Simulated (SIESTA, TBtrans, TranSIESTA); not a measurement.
# Transport through 1,6-hexanedithiolate between adatoms on two Au(111) faces, 3 x 3 cell (relaxed at zero bias, lead layers held), part 2 of 3

The experiment to be met: conductance 2.6e-4 G₀ ± 2.6e-5 at 300 K (scanning-tunnelling-microscope break junction, peak of the conductance histogram; Charge Transport in Single Au|Alkanedithiol|Au Junctions: Coordination Geometries and Conformational Degrees of Freedom (2008), arxiv:0802.2407). A study of how the conductance of 1,6-hexanedithiolate between adatoms on two Au(111) faces, 3 x 3 cell (relaxed at zero bias, lead layers held) changes with the level of theory. The current runs along the third cell vector; the first and last atoms are layers of the leads.

SIESTA 5.4.2, TBtrans 5.4.2 and TranSIESTA 5.4.2; PBE, numerical atomic orbitals (DZP, SZP on the leads), PseudoDojo norm-conserving files converted to PSML; other levels are named step by step (the session's first sound run).

So far. Step 2 (Relaxing the channel): The path lists 10 of the run's 16 geometries, picked evenly, with step numbers rebuilt afterwards that can be off by one. From the first geometry to the last the energy changes by -0.371 eV. Step 3 (Bulk run of the lead): SIESTA lists orbital radii in bohr. The longest on the lead's atoms, 6.13 bohr, is 3.24 Å, so two such orbitals overlap up to 6.49 Å; the nearest atoms of layers two apart are 9.78 Å apart.

**4. Self-consistent junction, 0 V, 94 atoms, case PBE, DZP, SZP on leads, periodic**

This step: PBE, numerical atomic orbitals (DZP, SZP on the leads), PseudoDojo norm-conserving files converted to PSML; periodic run of the junction (SIESTA 5.4.2).

System of this step: 1,6-hexanedithiolate between adatoms on two Au(111) faces, 3 x 3 cell as built, then relaxed. The cell holds 94 atoms: 74 Au, 2 S, 12 H and 6 C. Cell: a = 8.846 Å, b = 8.846 Å, c = 32.991 Å, α = 90.0°, β = 90.0°, γ = 60.0°. Regions: left electrode layer, 27 atoms (27 Au); scattering region, 40 atoms (20 Au, 2 S, 12 H and 6 C); right electrode layer, 27 atoms (27 Au). The structure's axis is c.

The junction runs as a periodic cell, and its Hamiltonian is saved for the transmission.

Contents of DEV.fdf:

```
SystemLabel DEV
NumberOfAtoms 94
NumberOfSpecies 4
%block ChemicalSpeciesLabel
  1 79 Au
  2 16 S
  3 1 H
  4 6 C
%endblock ChemicalSpeciesLabel
LatticeConstant 1.0 Ang
%block LatticeVectors
  8.845906 0.000000 0.000000
  4.422953 7.660779 0.000000
  0.000000 0.000000 32.991097
%endblock LatticeVectors
AtomicCoordinatesFormat Ang
%block AtomicCoordinatesAndAtomicSpecies
  0.000000 0.000000 1.203775 1
  1.474318 2.553593 1.203775 1
  2.948635 5.107186 1.203775 1
  2.948635 0.000000 1.203775 1
  4.422953 2.553593 1.203775 1
  5.897271 5.107186 1.203775 1
  5.897271 0.000000 1.203775 1
  7.371588 2.553593 1.203775 1
  8.845906 5.107186 1.203775 1
  1.474318 0.851198 3.611326 1
  2.948635 3.404791 3.611326 1
  4.422953 5.958384 3.611326 1
  4.422953 0.851198 3.611326 1
  5.897271 3.404791 3.611326 1
  7.371588 5.958384 3.611326 1
  7.371588 0.851198 3.611326 1
  8.845906 3.404791 3.611326 1
  10.320223 5.958384 3.611326 1
  2.948635 1.702395 6.018877 1
  4.422953 4.255988 6.018877 1
  5.897271 6.809581 6.018877 1
  5.897271 1.702395 6.018877 1
  7.371588 4.255988 6.018877 1
  8.845906 6.809581 6.018877 1
  8.845906 1.702395 6.018877 1
  10.320223 4.255988 6.018877 1
  11.794541 6.809581 6.018877 1
  4.317654 2.621704 8.185651 1
  3.517466 0.466646 8.778860 2
  1.911804 1.469277 10.330320 3
[... 58 atom lines left out ...]
  5.897271 1.702395 31.787322 1
  7.371588 4.255988 31.787322 1
  8.845906 6.809581 31.787322 1
  8.845906 1.702395 31.787322 1
  10.320223 4.255988 31.787322 1
  11.794541 6.809581 31.787322 1
%endblock AtomicCoordinatesAndAtomicSpecies
XC.Functional GGA
XC.Authors PBE
PAO.BasisSize DZP
PAO.EnergyShift 0.01 Ry
PAO.SplitNorm 0.15
Mesh.Cutoff 250 Ry
ElectronicTemperature 300 K
Spin non-polarized
MaxSCFIterations 200
SCF.MustConverge true
SCF.DM.Tolerance 0.0001
SCF.H.Tolerance 0.001 eV
SCF.Mixer.Method Pulay
SCF.Mixer.Weight 0.05
SCF.Mixer.History 10
WriteMullikenPop 1
%block PAO.BasisSizes
  Au SZP
%endblock PAO.BasisSizes
%block kgrid.MonkhorstPack
  3 0 0 0.0
  0 3 0 0.0
  0 0 1 0.0
%endblock kgrid.MonkhorstPack
%block TS.Elecs
  Left
  Right
%endblock TS.Elecs
%block TS.Elec.Left
  HS ELEC.TSHS
  chemical-potential Left
  semi-inf-direction -A3
  electrode-position 1
  bulk false
  Eta 0.0001 eV
  Out-of-core true
  tbt.Out-of-core false
%endblock TS.Elec.Left
%block TS.Elec.Right
  HS ELEC.TSHS
  chemical-potential Right
  semi-inf-direction +A3
  electrode-position end -1
  bulk false
  Eta 0.0001 eV
  Out-of-core true
  tbt.Out-of-core false
%endblock TS.Elec.Right
%block TS.ChemPots
  Left
  Right
%endblock TS.ChemPots
%block TS.ChemPot.Left
  mu V/2
  contour.eq
    begin
      C-Left
      T-Left
    end
%endblock TS.ChemPot.Left
%block TS.Contour.C-Left
  part circle
  from -130.0 eV + V/2 to -10 kT + V/2
  points 40
  method g-legendre
%endblock TS.Contour.C-Left
%block TS.Contour.T-Left
  part tail
  from prev to inf
  points 10
  method g-fermi
%endblock TS.Contour.T-Left
%block TS.ChemPot.Right
  mu -V/2
  contour.eq
    begin
      C-Right
      T-Right
    end
%endblock TS.ChemPot.Right
%block TS.Contour.C-Right
  part circle
  from -130.0 eV - V/2 to -10 kT - V/2
  points 40
  method g-legendre
%endblock TS.Contour.C-Right
%block TS.Contour.T-Right
  part tail
  from prev to inf
  points 10
  method g-fermi
%endblock TS.Contour.T-Right
TS.Elecs.Neglect.Principal true
TS.Contours.Eq.Pole 2.5 eV
%block TS.Contours.nEq
  neq
%endblock TS.Contours.nEq
%block TS.Contour.nEq.neq
  part line
  from -|V|/2 - 5 kT to |V|/2 + 5 kT
  delta 0.02 eV
  method mid-rule
%endblock TS.Contour.nEq.neq
SaveElectrostaticPotential true
DM.UseSaveDM true
SolutionMethod diagon
TS.HS.Save true
```

Launch:

```console
$ OMP_NUM_THREADS=1 mpirun -n 8 siesta DEV.fdf > periodic.scf0.out
```

Output:

```text
[set-up: chosen lines alone; mixer, timer, moment and ruler lines and repeats of a warning are left out throughout]
                           *  WELCOME TO SIESTA  *
reinit: Reading from file DEV.fdf
reinit: System Label: DEV
Semicore shell(s) with  8 electrons included in the valence for Au
# WARNING: This information might be incomplete!
siesta: System type = bulk
initatomlists: Number of atoms, orbitals, and projectors:     94  1126  1994
redata: Spin configuration                          = none
redata: Mesh Cutoff                                 =   250.0000 Ry
redata: Max. number of SCF Iter                     =      200
Total number of electrons:  1454.000000
siesta: k-grid: Number of k-points = 5
Attempting to read DM from file... Failed...
InitMesh: MESH = 80 x 80 x 320 = 2048000
InitMesh: Mesh cutoff (required, used) =   250.000   260.021 Ry
[...]
iscf     Eharris(eV)        E_KS(eV)     FreeEng(eV)     dDmax    Ef(eV) dHmax(eV)
   scf:    1  -298770.103289  -299579.430238  -299579.533361  1.762022  0.149279 60.925169
   scf:    2  -296998.043349  -299182.827579  -299182.910698  0.616731 -0.707766 84.501631
   scf:    3  -299489.328902  -299907.009490  -299907.044433  0.520666 -0.639379 32.552805
   scf:    4  -299923.622506  -299943.831808  -299943.870096  0.048600 -0.921206 26.876700
   scf:    5  -300019.168576  -299991.334912  -299991.380272  0.048900 -1.248822 16.128238
   scf:    6  -299756.561726  -299955.757547  -299955.836497  1.803653 -2.494910 37.563872
   scf:    7  -299966.667362  -299961.255550  -299961.335088  0.039185 -2.488446 36.786809
   scf:    8  -299976.167043  -299969.653194  -299969.733547  0.141149 -2.554631 30.789651
   scf:    9  -300064.426007  -300048.836410  -300048.859412  1.580299 -2.572071 11.890747
   scf:   10  -300055.781439  -300055.398678  -300055.423746  0.152449 -2.651928  4.308211
   scf:   11  -300051.171910  -300054.265201  -300054.293647  0.066445 -2.628777  6.328749
   scf:   12  -300056.463515  -300056.339827  -300056.370003  0.083958 -2.642718  2.619773
   scf:   13  -300056.429603  -300056.452270  -300056.481498  0.071188 -2.641976  2.665316
   scf:   14  -300056.611188  -300056.611736  -300056.639949  0.034115 -2.636922  1.248147
   scf:   15  -300056.601886  -300056.670306  -300056.699387  0.056275 -2.650417  0.659606
   scf:   16  -300056.686601  -300056.683820  -300056.713010  0.013494 -2.649839  0.273579
   scf:   17  -300056.677080  -300056.689017  -300056.718076  0.013919 -2.643642  0.241642
   scf:   18  -300056.683772  -300056.691071  -300056.720278  0.013276 -2.645264  0.191574
   scf:   19  -300056.693759  -300056.693254  -300056.722454  0.006249 -2.643595  0.030869
   scf:   20  -300056.693261  -300056.693370  -300056.722579  0.002158 -2.642704  0.077452
   scf:   21  -300056.693783  -300056.693626  -300056.722852  0.001041 -2.641487  0.041675
   scf:   22  -300056.693738  -300056.693697  -300056.722937  0.000993 -2.641107  0.012052
   scf:   23  -300056.693727  -300056.693715  -300056.722965  0.000353 -2.641016  0.006058
   scf:   24  -300056.693733  -300056.693725  -300056.722977  0.000107 -2.641083  0.003288
   scf:   25  -300056.693766  -300056.693746  -300056.722990  0.000193 -2.640967  0.003542
   scf:   26  -300056.693758  -300056.693752  -300056.722992  0.000084 -2.640981  0.002737
   scf:   27  -300056.693765  -300056.693759  -300056.722994  0.000104 -2.641017  0.000968
   scf:   28  -300056.693763  -300056.693761  -300056.722994  0.000034 -2.641029  0.000761
SCF Convergence by DM+H criterion
max |DM_out - DM_in|         :     0.0000338613
max |H_out - H_in|      (eV) :     0.0007614860
SCF cycle converged after 28 iterations
[...]
siesta: E_KS(eV) =          -300056.6938
[...]
Max    0.852740    constrained
[...]
[... cut ...]
[...]
siesta: Final energy (eV):
siesta:  Band Struct. =  -48458.806727
siesta:       Kinetic =   86293.714433
siesta:       Hartree = 1084059.612900
siesta:         Edftu =       0.000000
siesta:       Eso     =       0.000000
siesta:    Ext. field =       0.000000
siesta:         Exch. =  -49899.512960
siesta:         Corr. =   -3097.022624
siesta:     Bulk bias =       0.000000
siesta:   Exch.-corr. =  -52996.535584
siesta:  Ion-electron =-2264633.158608
siesta:       Ion-ion =  847219.673098
siesta:       Ekinion =       0.000000
siesta: D3 dispersion =       0.000000
siesta:         Total = -300056.693761
siesta:         Fermi =      -2.641029
[...]
WARNING: BASIS_ENTHALPY and BASIS_HARRIS_ENTHALPY files are deprecated. They will be removed in future releases.
[...]
dhscf: Vacuum level (max, mean) =    1.937499    1.426489 eV
[...]
Job completed
Job completed
```

It took 2.6 min on 8 MPI ranks of Arm Neoverse V2, shared host; peak memory 2.1 GiB.

This step gave:

* free energy: -300056.7230 eV
* Fermi energy: -2.641 eV
* orbitals: 1126

This run is periodic; the leads' self-energies come in only at the next step. The largest force on an atom between the electrode layers is 0.89 eV/Å; atoms there that the relaxation held count too.

**5. T(E) at 0 V, 94 atoms, case PBE, DZP, SZP on leads, periodic**

This step: PBE, numerical atomic orbitals (DZP, SZP on the leads), PseudoDojo norm-conserving files converted to PSML; Hamiltonian of the periodic cell between leads' self-energies (TBtrans 5.4.2).

T(E) comes from the Green function of the saved Hamiltonian with both leads attached, energy by energy.

Contents of TBT.fdf:

```
TS.Voltage 0 eV
TBT.HS DEV.TSHS
%block TBT.k
  4 0 0 0.0
  0 4 0 0.0
  0 0 1 0.0
%endblock TBT.k
%block TBT.Contour.line
  from -0.62 eV to 0.62 eV
  delta 0.04 eV
  method mid-rule
%endblock TBT.Contour.line
TBT.T.Bulk true
TBT.DOS.Gf true
TBT.T.Eig 3
TBT.Elecs.Eta 0.0001 eV
%include DEV.fdf
```

Launch:

```console
$ OMP_NUM_THREADS=1 mpirun -n 8 tbtrans TBT.fdf > periodic.tbt0.out
```

Output:

```text
[set-up: chosen lines alone; mixer, timer, moment and ruler lines and repeats of a warning are left out throughout]
                           *  WELCOME TO TBtrans  *
reinit: Reading from file TBT.fdf
reinit: System Label: DEV
tbt: Number of transport k-points = 10
tbt: Electronic temperature (reference)             =  300.0000 K
tbt: No applied bias
tbt:           >> Electrodes <<
tbt: >> Left
tbt:   Chemical shift                               =    0.000000 eV
tbt:   Electronic temperature                       =  300.000000 K
tbt:   Electrode self-energy imaginary Eta          =  0.1000E-03 eV
tbt: >> Right
tbt:   Chemical shift                               =    0.000000 eV
tbt:   Electronic temperature                       =  300.000000 K
tbt:   Electrode self-energy imaginary Eta          =  0.1000E-03 eV
ts:              >> TBtrans contour <<
 Left principal cell is perfect!
 Right principal cell is perfect!
Region (40): [A]-device
  [ 28 -- 67 ]
  [ 1 -- 27 ]
  [ 28 -- 35 ]
  [ 68 -- 94 ]
  [ 50 -- 67 ]
Region (4): [TRI] device region
tbt: [memory] sum of electrode and sparse: 28.976 MB
tbt: Estimated file size of DEV.TBT.nc: 1.351 MB
[...]
Currents (ensure entire Fermi function window):
Left -> Right, V [V] / I [A]:  0.00000     V /  0.00000     A
Left -> Right, V [V] / P [W]:  0.00000     V /  0.00000     W
```

Run time: 2.7 min. Hardware: 8 MPI ranks; peak memory 0.8 GiB.

This step gave:

```yaml
transmission_at_the_fermi_level: 0.002268
open_channels_of_the_lead: 7.685
conductance: 0.002260 G₀
```

One spin. Table of transmission by energy, zero at the Fermi level:

energy (eV), transmission and a bar:
```
   -0.600     0.0103 ##############################
   -0.560     0.0081 #######################
   -0.520     0.0065 ##################
   -0.480     0.0054 ##############
   -0.440     0.0045 ###########
   -0.400     0.0038 #########
   -0.360     0.0033 ########
   -0.320     0.0030 #######
   -0.280     0.0028 ######
   -0.240     0.0025 #####
   -0.200     0.0024 #####
   -0.160     0.0024 #####
   -0.120     0.0027 ######
   -0.080     0.0031 #######
   -0.040     0.0029 ######
    0.000     0.0023 ####
    0.040     0.0017 ###
    0.080     0.0014 ##
    0.120     0.0012 #
    0.160     0.0011 #
    0.200     0.0011 #
    0.240     0.0012 #
    0.280     0.0014 ##
    0.320     0.0021 ####
    0.360     0.0032 #######
    0.400     0.0037 #########
    0.440     0.0028 ######
    0.480     0.0018 ###
    0.520     0.0013 #
    0.560     0.0010 
    0.600     0.0009
```

At the mean Fermi level; k in fractions of b1, b2. Transmission by k:

| k1 | k2 | weight | t |
| --- | --- | --- | --- |
| -0.25 | -9.19e-18 | 0.125 | 0.00122 |
| 0 | 0 | 0.0625 | 0.01631 |
| 0.5 | 1.84e-17 | 0.0625 | 0.001485 |
| -0.25 | 0.25 | 0.125 | 0.001626 |
| 0 | 0.25 | 0.125 | 0.001263 |
| 0.25 | 0.25 | 0.125 | 0.001073 |
| 0.5 | 0.25 | 0.125 | 0.001256 |
| -0.25 | 0.5 | 0.125 | 0.00139 |
| 0 | 0.5 | 0.0625 | 0.001642 |
| 0.5 | 0.5 | 0.0625 | 0.001201 |

One spin. Open channels of the lead against energy, zero at the Fermi level:

| energy (eV) | open channels of the lead |
| --- | --- |
| -0.600 | 5.81 |
| -0.560 | 6.56 |
| -0.520 | 6.56 |
| -0.480 | 6.56 |
| -0.440 | 7.67 |
| -0.400 | 7.68 |
| -0.360 | 7.68 |
| -0.320 | 7.68 |
| -0.280 | 7.68 |
| -0.240 | 7.68 |
| -0.200 | 7.68 |
| -0.160 | 7.69 |
| -0.120 | 7.69 |
| -0.080 | 7.69 |
| -0.040 | 7.69 |
| 0.000 | 7.69 |
| 0.040 | 7.68 |
| 0.080 | 7.31 |
| 0.120 | 7.31 |
| 0.160 | 7.31 |
| 0.200 | 7.31 |
| 0.240 | 7.31 |
| 0.280 | 7.31 |
| 0.320 | 7.31 |
| 0.360 | 7.31 |
| 0.400 | 7.31 |
| 0.440 | 7.31 |
| 0.480 | 7.31 |
| 0.520 | 7.31 |
| 0.560 | 7.31 |
| 0.600 | 7.31 |

The eigenchannel transmission by energy, zero at the Fermi level:

| energy (eV) | channel 1 | channel 2 |
| --- | --- | --- |
| -0.600 | 0.0102 | 1.4e-5 |
| -0.560 | 0.00810 | 1.7e-5 |
| -0.520 | 0.00651 | 2.1e-5 |
| -0.480 | 0.00532 | 2.8e-5 |
| -0.440 | 0.00442 | 3.9e-5 |
| -0.400 | 0.00374 | 5.9e-5 |
| -0.360 | 0.00320 | 9.9e-5 |
| -0.320 | 0.00281 | 1.7e-4 |
| -0.280 | 0.00254 | 2.2e-4 |
| -0.240 | 0.00237 | 1.7e-4 |
| -0.200 | 0.00227 | 1.1e-4 |
| -0.160 | 0.00234 | 5.9e-5 |
| -0.120 | 0.00266 | 3.6e-5 |
| -0.080 | 0.00306 | 2.3e-5 |
| -0.040 | 0.00288 | 1.6e-5 |
| 0.000 | 0.00226 | 1.1e-5 |
| 0.040 | 0.00173 | 8.5e-6 |
| 0.080 | 0.00136 | 6.7e-6 |
| 0.120 | 0.00119 | 5.4e-6 |
| 0.160 | 0.00110 | 4.4e-6 |
| 0.200 | 0.00107 | 3.5e-6 |
| 0.240 | 0.00115 | 2.8e-6 |
| 0.280 | 0.00143 | 2.2e-6 |
| 0.320 | 0.00208 | 1.8e-6 |
| 0.360 | 0.00317 | 1.5e-6 |
| 0.400 | 0.00368 | 1.3e-6 |
| 0.440 | 0.00277 | 1.1e-6 |
| 0.480 | 0.00181 | 9.5e-7 |
| 0.520 | 0.00128 | 8.5e-7 |
| 0.560 | 0.00101 | 7.6e-7 |
| 0.600 | 8.6e-4 | 6.9e-7 |

The conductance is 0.00226 G0. At the Fermi level one eigenchannel carries it, with T = 0.0023 (means over the transverse mesh). A single transverse k-point gives 45 % of T at the Fermi level, so the value hangs on the mesh. By hand: With G0 = 2e²/h = 77.48 µS, G = 0.00226 × 77.48 µS = 0.175 µS, a resistance of 5.71 MΩ a cell.

**6. The junction at zero bias, 30 atoms, case leads gold chains, as built**

This step: PBE, numerical atomic orbitals (DZP), PseudoDojo norm-conserving files converted to PSML; open system by non-equilibrium Green functions (TranSIESTA 5.4.2).

System of this step: 1,6-hexanedithiolate between two Au chains. The cell holds 30 atoms: 10 Au, 2 S, 12 H and 6 C. Cell: a = 13.288 Å, b = 10.483 Å, c = 35.205 Å, α = 90.0°, β = 90.0°, γ = 90.0°. Regions: left electrode layer, 3 atoms (3 Au); scattering region, 24 atoms (4 Au, 2 S, 12 H and 6 C); right electrode layer, 3 atoms (3 Au). Vacuum lies along a and b. The structure's axis is c.

Changed here: leads gold chains, as built. Chains are far cheaper leads than surfaces, but their narrow bands differ. The electrode was run again at this level first.

Contents of DEV.fdf:

```
SystemLabel DEV
NumberOfAtoms 30
NumberOfSpecies 4
%block ChemicalSpeciesLabel
  1 79 Au
  2 16 S
  3 1 H
  4 6 C
%endblock ChemicalSpeciesLabel
LatticeConstant 1.0 Ang
%block LatticeVectors
  13.287998 0.000000 0.000000
  0.000000 10.482921 0.000000
  0.000000 0.000000 35.204652
%endblock LatticeVectors
AtomicCoordinatesFormat Ang
%block AtomicCoordinatesAndAtomicSpecies
  6.643999 5.241461 1.300000 1
  6.643999 5.241461 3.900000 1
  6.643999 5.241461 6.500000 1
  6.643999 5.241461 9.100000 1
  6.643999 5.241461 11.700000 1
  4.907048 3.890327 12.524584 2
  3.924648 5.554421 13.945874 3
  4.177743 4.497002 14.072766 4
  3.250000 3.945552 14.255647 3
  6.081649 4.856092 15.037791 3
  5.149780 4.311083 15.234661 4
  5.407512 3.250000 15.343716 3
  4.284065 5.878819 16.444434 3
  4.540098 4.817003 16.544737 4
  3.607347 4.277026 16.748386 3
  6.439179 5.169554 17.512637 3
  5.505632 4.631138 17.716753 4
  5.760056 3.569028 17.818022 3
  4.644993 6.202086 18.916914 3
  4.896662 5.139544 19.026229 4
  3.961456 4.599646 19.221616 3
  6.797884 5.491497 20.009872 3
  5.865179 4.947323 20.189540 4
  6.110173 3.888074 20.317273 3
  5.132073 5.558069 21.733681 2
  6.643999 5.241461 23.504652 1
  6.643999 5.241461 26.104652 1
  6.643999 5.241461 28.704652 1
  6.643999 5.241461 31.304652 1
  6.643999 5.241461 33.904652 1
%endblock AtomicCoordinatesAndAtomicSpecies
XC.Functional GGA
XC.Authors PBE
PAO.BasisSize DZP
PAO.EnergyShift 0.01 Ry
PAO.SplitNorm 0.15
Mesh.Cutoff 300 Ry
ElectronicTemperature 300 K
Spin non-polarized
MaxSCFIterations 200
SCF.MustConverge true
SCF.DM.Tolerance 0.002
SCF.H.Tolerance 0.03 eV
TS.SCF.DM.Tolerance 0.0001
TS.SCF.H.Tolerance 2.205e-04 Ry
SCF.Mixer.Method Pulay
SCF.Mixer.Weight 0.1
SCF.Mixer.History 10
WriteMullikenPop 1
%block kgrid.MonkhorstPack
  1 0 0 0.0
  0 1 0 0.0
  0 0 5 0.0
%endblock kgrid.MonkhorstPack
%block TS.Elecs
  Left
  Right
%endblock TS.Elecs
%block TS.Elec.Left
  HS ELEC.TSHS
  DM-init bulk
  chemical-potential Left
  semi-inf-direction -A3
  electrode-position 1
  bulk true
  Eta 0.0001 eV
  Out-of-core true
  tbt.Out-of-core false
%endblock TS.Elec.Left
%block TS.Elec.Right
  HS ELEC.TSHS
  DM-init bulk
  chemical-potential Right
  semi-inf-direction +A3
  electrode-position end -1
  bulk true
  Eta 0.0001 eV
  Out-of-core true
  tbt.Out-of-core false
%endblock TS.Elec.Right
%block TS.ChemPots
  Left
  Right
%endblock TS.ChemPots
%block TS.ChemPot.Left
  mu V/2
  contour.eq
    begin
      C-Left
      T-Left
    end
%endblock TS.ChemPot.Left
%block TS.Contour.C-Left
  part circle
  from -130.0 eV + V/2 to -10 kT + V/2
  points 40
  method g-legendre
%endblock TS.Contour.C-Left
%block TS.Contour.T-Left
  part tail
  from prev to inf
  points 10
  method g-fermi
%endblock TS.Contour.T-Left
%block TS.ChemPot.Right
  mu -V/2
  contour.eq
    begin
      C-Right
      T-Right
    end
%endblock TS.ChemPot.Right
%block TS.Contour.C-Right
  part circle
  from -130.0 eV - V/2 to -10 kT - V/2
  points 40
  method g-legendre
%endblock TS.Contour.C-Right
%block TS.Contour.T-Right
  part tail
  from prev to inf
  points 10
  method g-fermi
%endblock TS.Contour.T-Right
TS.Elecs.Neglect.Principal true
TS.Contours.Eq.Pole 2.5 eV
%block TS.Contours.nEq
  neq
%endblock TS.Contours.nEq
%block TS.Contour.nEq.neq
  part line
  from -|V|/2 - 5 kT to |V|/2 + 5 kT
  delta 0.02 eV
  method mid-rule
%endblock TS.Contour.nEq.neq
SaveElectrostaticPotential true
DM.UseSaveDM true
SolutionMethod transiesta
TS.Voltage 0 eV
TS.SCF.dQ.Converge false
TS.Contours.nEq.Eta 0.005 eV
```

Launch:

```console
$ OMP_NUM_THREADS=1 mpirun -n 8 siesta DEV.fdf > chain.scf0.out
```

Output:

```text
[...]
initatomlists: Number of atoms, orbitals, and projectors:     30   354   394
siesta: k-grid: Number of k-points = 3
ts: Voltage                                         =    0.0000 Volts
Attempting to read DM, EDM from TSDE file... Failed...
Attempting to read DM from file... Failed...
InitMesh: MESH = 144 x 120 x 384 = 6635520
[...]
iscf     Eharris(eV)        E_KS(eV)     FreeEng(eV)     dDmax    Ef(eV) dHmax(eV)
[...]
ts-scf:   13   -49454.738841   -49454.756842   -49454.756842  0.001607 -5.236233  0.002899
[...]
ts-q:   123.455    56.557     0.472    56.557     0.462 -0.540E-01
ts-scf:   16   -49454.755835   -49454.756188   -49454.756188  0.000041 -5.236233  0.000337
[...]
SCF Convergence by DM+H criterion
max |DM_out - DM_in|         :     0.0000407852
max |H_out - H_in|      (eV) :     0.0003367112
     Q(TS) - Q(dev)          :    -0.0540419506
SCF cycle converged after 16 iterations
Total charge                  [Q]  :    237.94596
Excess charge                [dQ]  : -5.40420E-02
siesta:         Total =  -42062.235237
siesta:         Fermi =      -5.236233
dhscf: Vacuum level (max, mean) =    0.089144   -0.173997 eV
Job completed
```

Elapsed: 33 s, on 8 MPI ranks; peak memory 2.3 GiB.

The open region is not held to a fixed charge; it ends 0.054 electron under neutrality, which can shift levels.

(Continued in part 3 of 3.)

[Logs are printed without paths, hosts, clocks, repeated set-up lines and the standing remarks that a program may print on its own settings, such as how far it seeks lower states.]

[Hosts, paths, dates, database ids (printed as entryN), source tags and the programs' standing remarks are cut or masked in the printed files.]

[The hand estimate by Mott's formula is printed only where it lies within 25 % of the full integral.]
